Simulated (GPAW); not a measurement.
Two runs on K2S (Fm-3m).

```xyz
3
Lattice="0.0000 3.6955 3.6955 3.6955 0.0000 3.6955 3.6955 3.6955 0.0000" Properties=species:S:1:pos:R:3 pbc="T T T"
K     1.8477    1.8477    1.8477
K     5.5432    5.5432    5.5432
S     0.0000    0.0000    0.0000
```

The cell and positions come from the Crystallography Open Database and are kept as given unless a step says otherwise.

The first (GPAW, G0W0 on PBE, PAW, 4×4×4 mesh, 157 bands, screening to 78 eV, Godby-Needs plasmon pole) moved the gap on the mesh from 2.40 eV to 3.88 eV.

Question: What gap does the second give (GPAW, G0W0 on PBE, PAW, 4×4×4 mesh, 157 bands, screening to 78 eV, full frequency, Hilbert transform)?

3.86 eV, that is −0.02 eV from the first. These two treatments agree here; that need not hold for other pole counts or grids.

These stock PAW sets were not made for GW.

In the G0W0 run levels were corrected at 2 k points alone, so a gap called «on the mesh» is the least over those, and an edge elsewhere would be missed.

Wall times in the study that this comes from, which may hold more runs than are used here (GPAW, PBE, K2S, 3 atoms, cutoff 450 eV), all on 4 MPI ranks of Arm Neoverse V2, shared host:

| run | k-mesh | bands | screening cutoff | frequencies | wall time |
| --- | --- | --- | --- | --- | --- |
| SCF | 6×6×6 | – | – | – | 9.1 s |
| states at fixed density | 4×4×4 | 349 | – | – | 24 s |
| G0W0 | 4×4×4 | 157 | 78 eV | plasmon pole | 52 s |
| G0W0 | 4×4×4 | 157 | 78 eV | full frequency | 84 s |

Each time is that of one step. Some steps read the files of earlier runs, which need not all be listed here.

[Paths, hosts, dates, memory and timing lines, banners, echoed tables and standing remarks are left out of the program output.]

[Logs are printed without paths, hosts, clocks, repeated set-up lines and the standing remarks that a program may print on its own settings, such as how far it seeks lower states.]

[Runs of the session that timed out or met a known fault of the program may be left out.]

[Hosts, paths, dates, database ids (printed as entryN), source tags and the programs' standing remarks are cut or masked in the printed files.]
